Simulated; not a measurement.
# LiF (Fm-3m): Au_Li, q = +1

One charge state (+1) of a substitutional impurity in LiF (Fm-3m), run in a cell of 54 host atoms with 1 Li taken out and 1 Au put in.

Calculated with an electronic-structure code; plane-wave PAW DFT, PBEsol; relaxation and single points of a defect supercell at fixed charge in a uniform background.

## 1. Starting point

The cell holds 54 atoms: 26 Li, 27 F and 1 Au. Its edges and angles: a = 8.499 Å, b = 8.499 Å, c = 8.499 Å, α = 60.0°, β = 60.0°, γ = 60.0°. It derives from LiF (space group Fm-3m). Nearest the centre at fractional (0.667, 0.667, 0.333): Au51 at 0.00 Å, F28 at 2.00 Å, F34 at 2.00 Å, F32 at 2.00 Å, F44 at 2.00 Å, F46 at 2.00 Å, F50 at 2.00 Å, Li13 at 2.83 Å. The cell carries charge +1.

As a file:

```xyz
54
Lattice="0.0000 6.0099 6.0099 6.0099 0.0000 6.0099 6.0099 6.0099 0.0000" Properties=species:S:1:pos:R:3 pbc="T T T"
Li    0.0000    0.0000    0.0000
F     2.0033    2.0033    2.0033
Li    2.0033    2.0033    0.0000
F     4.0066    4.0066    2.0033
Li    4.0066    4.0066    0.0000
F     6.0099    6.0099    2.0033
Li    2.0033    0.0000    2.0033
F     4.0066    2.0033    4.0066
Li    4.0066    2.0033    2.0033
F     6.0099    4.0066    4.0066
Li    6.0099    4.0066    2.0033
F     8.0132    6.0099    4.0066
Li    4.0066    0.0000    4.0066
F     6.0099    2.0033    6.0099
Li    6.0099    2.0033    4.0066
F     8.0132    4.0066    6.0099
Li    8.0132    4.0066    4.0066
F    10.0165    6.0099    6.0099
Li    0.0000    2.0033    2.0033
F     2.0033    4.0066    4.0066
Li    2.0033    4.0066    2.0033
F     4.0066    6.0099    4.0066
Li    4.0066    6.0099    2.0033
F     6.0099    8.0132    4.0066
Li    2.0033    2.0033    4.0066
F     4.0066    4.0066    6.0099
Li    4.0066    4.0066    4.0066
F     6.0099    6.0099    6.0099
Li    6.0099    6.0099    4.0066
F     8.0132    8.0132    6.0099
Li    4.0066    2.0033    6.0099
F     6.0099    4.0066    8.0132
Li    6.0099    4.0066    6.0099
F     8.0132    6.0099    8.0132
Li    8.0132    6.0099    6.0099
F    10.0165    8.0132    8.0132
Li    0.0000    4.0066    4.0066
F     2.0033    6.0099    6.0099
Li    2.0033    6.0099    4.0066
F     4.0066    8.0132    6.0099
Li    4.0066    8.0132    4.0066
F     6.0099   10.0165    6.0099
Li    2.0033    4.0066    6.0099
F     4.0066    6.0099    8.0132
Li    4.0066    6.0099    6.0099
F     6.0099    8.0132    8.0132
Li    6.0099    8.0132    6.0099
F     8.0132   10.0165    8.0132
Li    4.0066    4.0066    8.0132
F     6.0099    6.0099   10.0165
Au    6.0099    6.0099    8.0132
F     8.0132    8.0132   10.0165
Li    8.0132    8.0132    8.0132
F    10.0165   10.0165   10.0165
```

Screening for the image-charge correction: ε∞ = 2.09, ε0 = 9.46, from a response run on this crystal (DFPT, PBEsol) at that run's own cell.

The cell's shortest repeat is 8.5 Å.

The run is spin-polarised, with the moment locked to 1 μB.

## 2. Relaxation, PBEsol

Random displacements of about 0.05 Å break the site symmetry at the start, so that the relaxation can reach a distorted minimum if there is one. Forces are taken at one point at (¼, ¼, ¼). The cell holds 1 electron fewer than the neutral one, with a uniform background that keeps it neutral on the whole. The electron count is odd, so at least one spin is unpaired; this run locks the moment at 1 μB.

qp1_M1.relax/input.yaml reads:

```yaml
crystal:
  lattice:
    - [0.0, 2.00329385, 2.00329385]
    - [2.00329385, 0.0, 2.00329385]
    - [2.00329385, 2.00329385, 0.0]
  atoms:
    - { symbol: Li, position: [0.0, 0.0, 0.0] }
    - { symbol: F, position: [0.5, 0.5, 0.5] }
  supercell: [3, 3, 3]
  defects: [{ substitution: { at: 50, symbol: Au } }]
total_charge: 1
basis:
  ecutwfc: 420
  xc_grid: 2
hamiltonian:
  xc: pbesol
  pseudopotentials: { kind: paw, paw: { folder: soft_1 }, xc_functional: pbe }
kpoints:
  mp_grid: { grid: [1, 1, 1], shift: [0.25, 0.25, 0.25] }
magnetization:
  spin_polarized: true
  initial_magnetization: 1
  spin_locking: { lock_magnetization: hard }
scf:
  occupations: { method: fixed }
  max_iter: 60
output:
  forces: true
  charged_corrections: { epsilon: 2.09, static_epsilon: 9.46 }
relax:
  f_tol: 0.02
  max_steps: 80
  random_displacement: { amplitude: 0.05, seed: 8042 }
checkpoint:
  write: "../qp1_M1.relax.run"
  compress: false
  write_wavefunctions: true
  write_every: 100000
```

Launch:

```sh
> dft run input.yaml --threads 4 --pin off --max-ram 7536MiB --backend cpu --events-out ev --progress --plain --runs-dir out
```

Numbers of over 12 decimals in the logs are rounded to 6 here.

What it wrote:

```text
[... repeated set-up lines and file paths are left out, and long positions are rounded to six places ...]
Engine: dft, aarch64-unknown-linux-gnu
Pseudopotentials: kind: paw
Pseudopotential: Li, paw, valence charge 3, recommended cutoff 420 eV (normal), soft_1/Li.paw
Pseudopotential: F, paw, valence charge 7, recommended cutoff 420 eV (normal), soft_1/F.paw
Pseudopotential: Au, paw, valence charge 19, recommended cutoff 420 eV (normal), soft_1/Au.paw
Functional definition: PBEsol
  exchange = pbesol_x
  correlation = pbesol_c
Crystal: 54 atoms, lattice volume = 434.138 Å³
Basis set: ecut = 420 eV, 8441 PW (Γ), exchange–correlation on 120×120×120 points (8 copies of the dense FFT grid, shifted against one another)
Bands: 197, of which v1, the nominal top of the filled ones, is band 143 counted from 1 (142 counted from 0)
Symmetry: 1 space group operations
k-points: 1
Non-local potential: Li, projectors of the file, l = 0: 3, l = 1: 2, l = 2: 1
Non-local potential: F, projectors of the file, l = 0: 2, l = 1: 2, l = 2: 1
Non-local potential: Au, projectors of the file, l = 0: 3, l = 1: 2, l = 2: 2, l = 3: 1
PAW form: soft (Blöchl's): semilocal exchange-correlation on the pseudo side does not see the compensation charge
PAW frozen core: F, regenerated for the run's functional, and the local potential with it (the file was generated under x = pbe(κ = 0.804, μ = 0.219515), c = pbe(β = 0.066725))
PAW frozen core: Au, regenerated for the run's functional, and the local potential with it (the file was generated under x = pbe(κ = 0.804, μ = 0.219515), c = pbe(β = 0.066725))
PAW one-centre angular grid: Li, 110 points (default); XC on 64 Gauss nodes
PAW one-centre angular grid: F, 110 points (default); XC on 64 Gauss nodes
PAW one-centre angular grid: Au, 590 points (default); XC on 64 Gauss nodes
Initial density: superposition of atomic densities (chi_scale 0.1, normalization cell, long waves kept (reshape's long-wave potential 0.53 eV rms))
Starting moments: Σ|m| = 1 μB on 54 of 54 sites
Initial wavefunctions: pseudopotential atomic-orbital guess
Functional: x = pbesol(κ = 0.804, μ = 0.123457), c = pbesol(β = 0.046)
SCF iter   1: F=—  HF=-39979.009830 eV  |F-HF|=—  |Δ(HF+E_count)|=         —  Δρ=4.38e-2 (↑4.19e-2 ↓4.38e-2)  dr2=2.37e1  dr2_m=3.62e-1  M=1.000 μB ∫|m|=1.037 μB  β_m=0.30  ethr=3.10e-3  ⟨swp⟩=5.0  Hψ=1182  notcnv=0  defer=96
preconditioner: auto → Resta (q_TF=auto, 2.543 Å⁻¹)  ε∞=2.9  [insulator: Δε(μ)=0.175 eV  Ē_g=19.424 eV  n_scr=112 (ndim 8)  ℏωp=26.7 eV  f_vac=0.000  ε∞_Penn≈2.9]
spin=Collinear: Resta preconditioning applied to the charge; magnetization (m = ρ↑ − ρ↓) channel mixes plain (no charge-response kernel on spin).
SCF iter   2: F=—  HF=-39975.866386 eV  |F-HF|=—  |Δ(HF+E_count)|=    3.14e0  Δρ=2.60e-2 (↑2.57e-2 ↓2.60e-2)  dr2=6.62e0  dr2_m=2.84e-1  M=1.000 μB ∫|m|=1.045 μB  β_m=0.45  ethr=3.10e-3  ⟨swp⟩=3.0  Hψ=705  notcnv=0  defer=102
SCF iter   3: F=—  HF=-39976.601721 eV  |F-HF|=—  |Δ(HF+E_count)|=   7.35e-1  Δρ=2.06e-2 (↑9.39e-3 ↓2.06e-2)  dr2=1.55e0  dr2_m=3.39e-1  M=1.000 μB ∫|m|=1.056 μB  β_m=0.56  ethr=2.32e-3  ⟨swp⟩=3.0  Hψ=705  notcnv=0  defer=102
SCF iter   4: F=—  HF=-39976.954711 eV  |F-HF|=—  |Δ(HF+E_count)|=   3.53e-1  Δρ=1.94e-2 (↑5.98e-3 ↓1.94e-2)  dr2=1.20e0  dr2_m=3.01e-1  M=1.000 μB ∫|m|=1.063 μB  β_m=0.50  ethr=5.44e-4  ⟨swp⟩=2.0  Hψ=557  notcnv=0  defer=105
SCF iter   5: F=—  HF=-39976.895771 eV  |F-HF|=—  |Δ(HF+E_count)|=   5.89e-2  Δρ=1.30e-2 (↑2.66e-3 ↓1.30e-2)  dr2=3.77e-1  dr2_m=1.56e-1  M=1.000 μB ∫|m|=1.058 μB  β_m=0.49  ethr=4.20e-4  ⟨swp⟩=2.0  Hψ=460  notcnv=0  defer=105
SCF iter   6: F=—  HF=-39976.887191 eV  |F-HF|=—  |Δ(HF+E_count)|=   8.58e-3  Δρ=1.22e-2 (↑1.12e-3 ↓1.22e-2)  dr2=2.93e-1  dr2_m=1.46e-1  M=1.000 μB ∫|m|=1.061 μB  β_m=0.55  ethr=1.32e-4  ⟨swp⟩=2.0  Hψ=556  notcnv=0  defer=105
SCF iter   7: F=—  HF=-39976.872581 eV  |F-HF|=—  |Δ(HF+E_count)|=   1.46e-2  Δρ=6.61e-3 (↑4.86e-4 ↓6.61e-3)  dr2=8.29e-2  dr2_m=4.32e-2  M=1.000 μB ∫|m|=1.058 μB  β_m=0.55  ethr=1.03e-4  ⟨swp⟩=2.0  Hψ=445  notcnv=0  defer=101
SCF iter   8: F=—  HF=-39976.866760 eV  |F-HF|=—  |Δ(HF+E_count)|=   5.82e-3  Δρ=9.39e-3 (↑3.07e-4 ↓9.39e-3)  dr2=1.69e-1  dr2_m=8.65e-2  M=1.000 μB ∫|m|=1.067 μB  β_m=0.78  ethr=2.91e-5  ⟨swp⟩=2.0  Hψ=447  notcnv=0  defer=105
SCF iter   9: F=—  HF=-39976.885956 eV  |F-HF|=—  |Δ(HF+E_count)|=   1.92e-2  Δρ=1.31e-2 (↑2.91e-4 ↓1.31e-2)  dr2=3.15e-1  dr2_m=1.71e-1  M=1.000 μB ∫|m|=1.066 μB  β_m=0.55  ethr=2.91e-5  ⟨swp⟩=2.0  Hψ=642  notcnv=0  defer=102
SCF iter  10: F=—  HF=-39976.872680 eV  |F-HF|=—  |Δ(HF+E_count)|=   1.33e-2  Δρ=1.05e-2 (↑8.51e-5 ↓1.05e-2)  dr2=2.06e-1  dr2_m=1.10e-1  M=1.000 μB ∫|m|=1.063 μB  β_m=0.65  ethr=2.91e-5  ⟨swp⟩=2.0  Hψ=502  notcnv=0  defer=97
SCF iter  11: F=—  HF=-39976.863943 eV  |F-HF|=—  |Δ(HF+E_count)|=   8.74e-3  Δρ=7.81e-3 (↑8.01e-5 ↓7.81e-3)  dr2=1.14e-1  dr2_m=6.05e-2  M=1.000 μB ∫|m|=1.063 μB  β_m=0.52  ethr=2.91e-5  ⟨swp⟩=2.0  Hψ=446  notcnv=0  defer=101
SCF iter  12: F=—  HF=-39976.863202 eV  |F-HF|=—  |Δ(HF+E_count)|=   7.41e-4  Δρ=4.24e-3 (↑4.68e-5 ↓4.24e-3)  dr2=3.26e-2  dr2_m=1.80e-2  M=1.000 μB ∫|m|=1.059 μB  β_m=0.39  ethr=2.91e-5  ⟨swp⟩=1.5  Hψ=301  notcnv=0  defer=94
SCF iter  13: F=-39976.414863 eV  HF=-39976.865212 eV  |F-HF|=4.50e-1  |Δ(HF+E_count)|=   2.01e-3  Δρ=2.14e-2 (↑6.50e-5 ↓2.14e-2)  dr2=8.17e-1  dr2_m=4.55e-1  M=1.000 μB ∫|m|=1.062 μB  β_m=0.25  ethr=1.14e-5  ⟨swp⟩=2.0  Hψ=446  notcnv=0  defer=97  recentre
SCF iter  14: F=-39976.850927 eV  HF=-39976.863503 eV  |F-HF|=1.26e-2  |Δ(HF+E_count)|=   1.71e-3  Δρ=3.57e-3 (↑2.95e-5 ↓3.57e-3)  dr2=2.29e-2  dr2_m=1.27e-2  M=1.000 μB ∫|m|=1.058 μB  β_m=0.38  ethr=1.14e-5  ⟨swp⟩=2.0  Hψ=446  notcnv=0  defer=95
SCF iter  15: F=-39976.854870 eV  HF=-39976.863213 eV  |F-HF|=8.34e-3  |Δ(HF+E_count)|=   2.89e-4  Δρ=2.96e-3 (↑1.28e-5 ↓2.96e-3)  dr2=1.55e-2  dr2_m=8.71e-3  M=1.000 μB ∫|m|=1.058 μB  β_m=0.22  ethr=8.04e-6  ⟨swp⟩=1.0  Hψ=300  notcnv=0  defer=94
SCF iter  16: F=-39976.857016 eV  HF=-39976.862932 eV  |F-HF|=5.92e-3  |Δ(HF+E_count)|=   2.81e-4  Δρ=2.48e-3 (↑7.66e-6 ↓2.48e-3)  dr2=1.10e-2  dr2_m=6.13e-3  M=1.000 μB ∫|m|=1.057 μB  β_m=0.13  ethr=5.45e-6  ⟨swp⟩=1.0  Hψ=300  notcnv=0  defer=94
SCF iter  17: F=-39976.856692 eV  HF=-39976.862790 eV  |F-HF|=6.10e-3  |Δ(HF+E_count)|=   1.42e-4  Δρ=2.49e-3 (↑8.19e-6 ↓2.49e-3)  dr2=1.11e-2  dr2_m=6.17e-3  M=1.000 μB ∫|m|=1.056 μB  β_m=0.05  ethr=3.86e-6  ⟨swp⟩=1.0  Hψ=300  notcnv=0  defer=94
[...]
relax step   4: F+E_penalty+E_count = -39979.46031237 eV  Δ(F+E_penalty+E_count) = -4.399e-1 eV  max|allowed force component| = 2.602e-1 eV/Å  Δτ_max = 0.0904 Å  (10 SCF iters, accepted)
relax step   5: F+E_penalty+E_count = -39979.47878461 eV  Δ(F+E_penalty+E_count) = -1.847e-2 eV  max|allowed force component| = 9.364e-2 eV/Å  Δτ_max = 0.0162 Å  (6 SCF iters, dr2 threshold 4.23e-6 eV, accepted)
relax step   6: F+E_penalty+E_count = -39979.51224045 eV  Δ(F+E_penalty+E_count) = -3.346e-2 eV  max|allowed force component| = 1.771e-1 eV/Å  Δτ_max = 0.1500 Å  (10 SCF iters, dr2 threshold 5.48e-7 eV, accepted)
relax step   7: F+E_penalty+E_count = -39979.50392179 eV  Δ(F+E_penalty+E_count) = +8.319e-3 eV  max|allowed force component| = 1.467e-1 eV/Å  Δτ_max = 0.0338 Å  (6 SCF iters, dr2 threshold 4.06e-6 eV, rejected (line search))
relax step   8: F+E_penalty+E_count = -39979.52012312 eV  Δ(F+E_penalty+E_count) = -7.883e-3 eV  max|allowed force component| = 3.798e-2 eV/Å  Δτ_max = 0.0164 Å  (8 SCF iters, accepted)
SCF iter   1: F=—  HF=-39979.520018 eV  |F-HF|=—  |Δ(HF+E_count)|=         —  Δρ=1.31e-3 (↑8.98e-4 ↓1.31e-3)  dr2=6.39e-3  dr2_m=7.49e-4  M=1.000 μB ∫|m|=1.110 μB  β_m=0.30  ethr=3.52e-5  ⟨swp⟩=5.0  Hψ=687  notcnv=0  defer=105
SCF iter   2: F=—  HF=-39979.520820 eV  |F-HF|=—  |Δ(HF+E_count)|=   8.02e-4  Δρ=8.70e-4 (↑6.29e-4 ↓8.70e-4)  dr2=2.90e-3  dr2_m=3.00e-4  M=1.000 μB ∫|m|=1.110 μB  β_m=0.57  ethr=2.24e-6  ⟨swp⟩=2.0  Hψ=412  notcnv=0  defer=104
SCF iter   3: F=—  HF=-39979.521871 eV  |F-HF|=—  |Δ(HF+E_count)|=   1.05e-3  Δρ=1.85e-4 (↑1.50e-4 ↓1.85e-4)  dr2=3.01e-4  dr2_m=9.77e-6  M=1.000 μB ∫|m|=1.110 μB  β_m=0.56  ethr=1.02e-6  ⟨swp⟩=2.0  Hψ=531  notcnv=0  defer=105
SCF iter   4: F=—  HF=-39979.521879 eV  |F-HF|=—  |Δ(HF+E_count)|=   7.84e-6  Δρ=5.93e-5 (↑3.78e-5 ↓5.93e-5)  dr2=2.02e-5  dr2_m=1.48e-6  M=1.000 μB ∫|m|=1.110 μB  β_m=0.69  ethr=1.06e-7  ⟨swp⟩=2.0  Hψ=525  notcnv=0  defer=94
SCF iter   5: F=—  HF=-39979.522498 eV  |F-HF|=—  |Δ(HF+E_count)|=   6.19e-4  Δρ=2.22e-5 (↑2.03e-5 ↓2.22e-5)  dr2=4.51e-6  dr2_m=4.49e-8  M=1.000 μB ∫|m|=1.110 μB  β_m=0.61  ethr=7.10e-9  ⟨swp⟩=2.0  Hψ=555  notcnv=0  defer=94
SCF iter   6: F=—  HF=-39979.522498 eV  |F-HF|=—  |Δ(HF+E_count)|=   3.60e-7  Δρ=6.73e-6 (↑5.53e-6 ↓6.73e-6)  dr2=3.04e-7  dr2_m=1.04e-8  M=1.000 μB ∫|m|=1.110 μB  β_m=0.75  ethr=1.58e-9  ⟨swp⟩=2.0  Hψ=515  notcnv=0  defer=94
SCF iter   7: F=-39979.522498 eV  HF=-39979.522498 eV  |F-HF|=1.11e-9  |Δ(HF+E_count)|=   2.88e-7  Δρ=1.65e-6 (↑1.43e-6 ↓1.65e-6)  dr2=2.54e-8  dr2_m=5.67e-10  M=1.000 μB ∫|m|=1.110 μB  ethr=3.51e-11  ⟨swp⟩=3.0  Hψ=972  notcnv=0
SCF 9 converged in 7 iterations: F = -39979.522498 eV  dr2 = 2.54e-8
relax step   9: F+E_penalty+E_count = -39979.52249812 eV  Δ(F+E_penalty+E_count) = -2.375e-3 eV  max|allowed force component| = 1.406e-2 eV/Å  Δτ_max = 0.0183 Å  (7 SCF iters, accepted)
NSCF: frozen V_eff on 1 k-points
the band table was solved once a step of the walk had ended and its energy, with any forces and stress, was formed, with the checks that follow a solve (1877 applications of the Hamiltonian). They found nothing against the state; [...]
SCF converged after 7 iterations
Stability checked in part: among states of this total moment the steps that led to this state did not find it unstable. No probe was made; neither looks for a lower state of another moment (fixed_total_moment; see scf.lower_state_search)
Magnetization: 1.0000 μB (143.0000 up, 142.0000 down)
Absolute magnetization: 1.1057 μB (∫|ρ↑−ρ↓|, with the PAW one-centre terms)
Spin contamination: 0.0019 ħ² per cell (⟨S²⟩ above its minimum at these occupations)
Per-site moments (μB) at R_I (Å): [(0.00139748, 0.799360), (0.000867159, 0.792124), (-7.152267327209065e-6, 0.823848), [... 51 left out ...]
Free energy (F): -39979.522498 eV
Harris-Foulkes:  -39979.522498 eV  (|F-HF|=1.11e-9)
Internal energy: -39979.522498 eV  (E = F + TS)
E sigma→0 (E₀):  -39979.522498 eV
Fermi energy:    4.116898 (↑ 3.965957, ↓ 4.116898) eV
--- Per-component energies (eV) ---
  E_band       = -3361.591836
  E_kinetic    = 6380.399960
  E_local      = -20048.866685  (includes V_loc(G=0)·N_el)
  E_nonlocal   = 1965.045198
  E_hartree    = 7184.680029
  E_xc         = -2513.948100
  E_vxc        = -3232.041709  (∫ρ·V_xc dr)
  E_paw        = -15532.959003  (= ΣΔE_a)
  E_vpaw       = -2795.516048  (= ΣTr[D̂ρ^β])
  E_aug_tail   = 0.027723  (compensation charges beyond the density's cutoff)
  E_ewald      = -17415.357099
  E_core_change = 1.455479  (= ΣΔE_core)
  E_smearing   = -0.000000  (= −TS)
  E_closure    = -0.000000  (closes the sum)
  E_deformation_potential = 16.393484  (in the stress; not in F)
  Σ components = -39979.522498   (vs F -39979.522498, Δ=0.00e0)
--- Forces (eV/Å), atoms counted from 1 ---
  atom   1  Li     0.00052585    -0.00101989    -0.00380877
  atom   2  F      0.00277552    -0.00353476    -0.00022716
  [... 25 atoms left out ...]
  atom  28  F     -0.00089474     0.00855194    -0.00797092
  [... 3 atoms left out ...]
  atom  32  F      0.00432018    -0.00814173     0.00606354
  [... 1 atom left out ...]
  atom  34  F     -0.01405771     0.00148458     0.00404873
  atom  35  Li    -0.00919928     0.00173436    -0.00834505
  [... 8 atoms left out ...]
  atom  44  F      0.01315690     0.00185735    -0.00542876
  [... 1 atom left out ...]
  atom  46  F     -0.00083715     0.00988738    -0.00477217
  atom  47  Li    -0.00109735    -0.00403590     0.00490387
  [... 2 atoms left out ...]
  atom  50  F      0.00282707    -0.01040996     0.00550208
  atom  51  Au     0.00084818     0.00235727     0.00058899
  [... 1 atom left out ...]
  atom  53  Li    -0.00652917     0.00720230    -0.00024828
  [... 1 atom left out ...]
  max |Σ_I F_I| component: 9.04e-5 eV/Å
--- Charged-cell corrections in eV (Makov–Payne, q = +1.000 e, ε = 9.460) ---
  F (periodic)     = -39979.522498  (uncorrected; the corrections below are reported, never added to it)
  E_corr1          = +0.290309  (monopole, q²α_M/2εL)
  F Makov-Payne    = -39979.232189  (F + E_corr1; no measured alignment; for a localised charge, not one spread in a band: unchecked)
  no potential alignment in this run, which stands beside a crystal: run the host's input off dft write-host-input, and read the two finished runs by dft place-levels (neither reads a slab, a wire or a sheet, whose cell leaves a vacuum)
--- Band table (eV) ---
  k-point 0 ↑: bands = ["-100.5908", "-52.3206", "-52.3154", "-51.3974", [... 189 left out ...] "19.1724", "19.2677", "19.3386", "19.3755"]
  k-point 0 ↓: bands = ["-100.2115", "-51.7336", "-51.7306", "-51.2209", [... 189 left out ...] "19.1771", "19.2737", "19.3441", "19.3901"]
--- Relaxed structure (9 steps of the walk, 7 accepted, 0 SCFs on fresh bases) ---
  F+E_penalty+E_count = -39979.52249812 eV   max|allowed force component| = 1.406e-2 eV/Å
  atoms:
    - { symbol: Li, position: [0.002960, 0.003446, -0.002638] }
    - { symbol: F, position: [0.172972, 0.160325, 0.166272] }
    [... 25 atoms left out ...]
    - { symbol: F, position: [0.491212, 0.491457, 0.508587] }
    [... 3 atoms left out ...]
    - { symbol: F, position: [0.491541, 0.841598, 0.158120] }
    [... 1 atom left out ...]
    - { symbol: F, position: [0.472094, 0.861979, 0.528944] }
    - { symbol: Li, position: [0.320896, 0.676181, 0.679339] }
    [... 8 atoms left out ...]
    - { symbol: F, position: [0.860458, 0.472082, 0.138766] }
    [... 1 atom left out ...]
    - { symbol: F, position: [0.841043, 0.492302, 0.509466] }
    - { symbol: Li, position: [0.666225, 0.320730, 0.680244] }
    [... 2 atoms left out ...]
    - { symbol: F, position: [0.841544, 0.842421, 0.159122] }
    - { symbol: Au, position: [0.666257, 0.667047, 0.333803] }
    [... 1 atom left out ...]
    - { symbol: Li, position: [0.657415, 0.676085, 0.679301] }
    [... 1 atom left out ...]
```

The job ended after 87 s (4 threads of Arm Neoverse V1, shared host; peak memory 1.3 GiB; 5.6 min of CPU time).

Step by step:

```tsv
step	energy less that of the first step (eV)	largest force component (eV/Å)
1	0.0000	4.8034
2	-2.1578	1.0752
3	-2.1388	1.7762
4	-2.5977	0.2602
5	-2.6162	0.0936
6	-2.6496	0.1771
7	-2.6413	0.1467
8	-2.6575	0.0380
9	-2.6599	0.0141
```

Relaxation steps 3, 7 were tried and not accepted.

The atoms that moved most (Å, from the sites as typed, ahead of the random displacement, the mean shift of all atoms taken out):

```tsv
atom	dx	dy	dz	length
F34	0.341	0.005	0.005	0.341
F44	-0.341	-0.006	-0.004	0.341
Li9	-0.129	0.017	-0.001	0.130
Li13	-0.128	-0.001	0.018	0.130
Li21	0.128	-0.017	0.001	0.130
Li35	0.128	0.000	-0.017	0.129
Li39	0.128	0.002	0.019	0.129
Li45	-0.127	-0.002	-0.020	0.129
```

The largest force component ends at 0.0141 eV/Å, within the tolerance of 0.02 eV/Å. The energy fell by 2.66 eV, counted from the randomly displaced start.

Neighbours of Au51 at the end:

```tsv
atom	distance (Å)
F32	2.106
F46	2.106
F28	2.107
F50	2.107
F44	2.344
F34	2.344
Li21	2.937
Li35	2.937
Li49	2.937
Li13	2.937
Li39	2.937
Li9	2.938
Li53	2.938
Li45	2.938
Li37	2.943
Li33	2.943
```

[end of part 1 of 2]

[Logs are printed without paths, hosts, clocks, repeated set-up lines and the standing remarks that a program may print on its own settings, such as how far it seeks lower states.]

[Hosts, paths, dates, database ids (printed as entryN), source tags and the programs' standing remarks are cut or masked in the printed files.]

[A defect's name tells the site on which it was built; relaxed atoms can leave that site.]

[For some hosts the program warned that the k-mesh of the response run may be too coarse for force constants and the static dielectric constant; such warnings are not shown here.]
